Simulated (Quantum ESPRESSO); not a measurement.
# W (Tungsten): heat capacity C_V against temperature, fitted and tested on a withheld row

System: W (Tungsten), 1 W in the cell, space group Im-3m. Cell as run: a = 2.757, b = 2.757, c = 2.757 Å, angles 109.5, 109.5, 109.5°, 1 atoms. From the study “W (Tungsten): electron-phonon coupling”.

Method: DFT PBE, scalar-relativistic, plane waves, PseudoDojo norm-conserving pseudopotentials (Quantum ESPRESSO 7.5). Settings shared by all rows: cutoff 74 Ry, 16×16×16 k-mesh, Marzari-Vanderbilt occupations, smearing width 0.02 Ry, 4×4×4 q-mesh, acoustic sum rule “crystal”, DOS mesh 20×20×20. These are harmonic frequencies at zero temperature: anharmonic shifts and linewidths and thermal expansion are left out. Spin-orbit coupling is left out, which can matter for the heavy elements here.

Harmonic thermodynamic functions per atom, summed over the density of states scaled to three modes an atom; melting is ignored.

Results; the value marked ? is withheld:

| temperature (K) | heat capacity C_V (J/mol-atom/K) |
| --- | --- |
| 0 | 0.00 |
| 50 | 6.31 |
| 100 | 16.49 |
| 200 | 22.35 |
| 300 | 23.74 |
| 400 | 24.26 |
| 500 | 24.50 |
| 600 | 24.64 |
| 700 | 24.72 |
| 800 | 24.77 |
| 900 | 24.81 |
| 1000 | ? |

**Question.** What heat capacity C_V should the row at temperature = 1000 K hold? Fit a suitable law to the other rows.

**Law.** At high temperature the harmonic heat capacity approaches 3R as C_V = 3R (1 − Θ²/20T² + b/T⁴), a parabola in 1/T², with Θ the second-moment Debye temperature. Only rows above 0.85 × 3R are used. In symbols, C_V = c0 + c1 w + c2 w², w = 10⁴/T², with heat capacity C_V in J/mol-atom/K.

**Fit.** Least squares on 8 rows gives c0 = 24.9472, c1 = -11.2366 and c2 = 3.3911.

| temperature (K) | w | computed | fit | computed − fit |
| --- | --- | --- | --- | --- |
| 200 | 0.25 | 22.35 | 22.350 | 0.000 |
| 300 | 0.11111 | 23.74 | 23.741 | -0.001 |
| 400 | 0.0625 | 24.26 | 24.258 | 0.002 |
| 500 | 0.04 | 24.50 | 24.503 | -0.003 |
| 600 | 0.027778 | 24.64 | 24.638 | 0.002 |
| 700 | 0.020408 | 24.72 | 24.719 | 0.001 |
| 800 | 0.015625 | 24.77 | 24.772 | -0.002 |
| 900 | 0.012346 | 24.81 | 24.809 | 0.001 |

The intercept, 24.95, stands against 3R = 24.94 J/(mol K). From the linear term, Θ = √(−20 × 10⁴ c1 / c0) = 300 K.

**Prediction.** At temperature = 1000 K, w = 0.01, so the law predicts 24.835 J/mol-atom/K. The computed value is 24.83 J/mol-atom/K, within one unit of its last digit of the prediction. The row lies beyond the fitted rows, so this is an extrapolation. The miss is of the size of the rounding of the printed values.

Wall times in the study that this comes from, which may hold more runs than are used here (PBE, W, 1 atom, k-mesh 16×16×16, cutoff 74 Ry, q-mesh 4×4×4), on shared hosts:

| program | run | hardware | wall time |
| --- | --- | --- | --- |
| Quantum ESPRESSO's ph.x | phonons by linear response | 4 MPI ranks of Arm Neoverse V1 | 62 min |
| Quantum ESPRESSO's matdyn.x | phonon density of states, Eliashberg function | 1 thread of Arm Neoverse V1 | 39 s |

Each time is that of one step. Some steps read the files of earlier runs, which need not all be listed here.

[Hosts, paths, dates, database ids (printed as entryN), source tags and the programs' standing remarks are cut or masked in the printed files.]
